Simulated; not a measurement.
All by the program, PBE, independent particles, without spin-orbit coupling, without spin polarisation; meshes and broadenings differ.

Order these by static polarisability along x, highest first.
A. Te2Pt sheet (P-3m1), 4.7 Å² an atom
B. TeMoS sheet (P3m1), 3.3 Å² an atom
C. Te2Mo sheet (P-6m2), 3.6 Å² an atom
D. Te2Pd sheet (P-3m1), 4.7 Å² an atom

D (22.61 Å), A (12.66 Å), C (10.99 Å), B (9.71 Å).

For reference: Te2Mo sheet, least direct gap 1.08 eV, static polarisability 10.99 Å, strongest peak along the first axis at 4.88 eV; TeMoS sheet, least direct gap 1.40 eV, static polarisability 9.71 Å, strongest peak along the first axis at 3.45 eV; Te2Pd sheet, least direct gap 0.57 eV, static polarisability 22.61 Å, strongest peak along the first axis at 1.03 eV; Te2Pt sheet, least direct gap 1.04 eV, static polarisability 12.66 Å, strongest peak along the first axis at 5.18 eV.

Cells made by substitution are models, which may or may not match a known phase.

Wall times in the study that this comes from, which may hold more runs than are used here (PBE, 3 atoms, cutoff 420 eV), on shared hosts:

| run | formula | k-mesh | dense mesh | hardware | wall time |
| --- | --- | --- | --- | --- | --- |
| cell relaxation | Te2Mo | 15×15×1 | – | 4 threads of Arm Neoverse V2 | 30 s |
| SCF and bands | Te2Mo | 15×15×1 | – | 4 threads of Arm Neoverse V2 | 7.7 s |
| SCF and optical response | Te2Mo | 15×15×1 | 27×27×1 | 4 threads of Arm Neoverse V2 | 83 s |
| cell relaxation | TeMoS | 9×9×1 | – | 4 threads of Intel Xeon 6975P-C (Granite Rapids) | 8.3 s |
| SCF and bands | TeMoS | 9×9×1 | – | 4 threads of Intel Xeon 6975P-C (Granite Rapids) | 3.7 s |
| SCF and optical response | TeMoS | 9×9×1 | 18×18×1 | 4 threads of Intel Xeon 6975P-C (Granite Rapids) | 30 s |
| cell relaxation | Te2Pd | 8×8×1 | – | 4 threads of Intel Xeon Platinum 8259CL at 2.50GHz (Skylake/Cascade Lake) | 14 s |
| SCF and bands | Te2Pd | 8×8×1 | – | 4 threads of Intel Xeon Platinum 8259CL at 2.50GHz (Skylake/Cascade Lake) | 4.4 s |
| SCF and optical response | Te2Pd | 8×8×1 | 15×15×1 | 4 threads of Intel Xeon Platinum 8259CL at 2.50GHz (Skylake/Cascade Lake) | 28 s |
| cell relaxation | Te2Pt | 8×8×1 | – | 4 threads of Intel Xeon 6975P-C (Granite Rapids) | 10 s |
| SCF and bands | Te2Pt | 8×8×1 | – | 4 threads of Intel Xeon 6975P-C (Granite Rapids) | 3.1 s |
| SCF and optical response | Te2Pt | 8×8×1 | 15×15×1 | 4 threads of Intel Xeon 6975P-C (Granite Rapids) | 20 s |
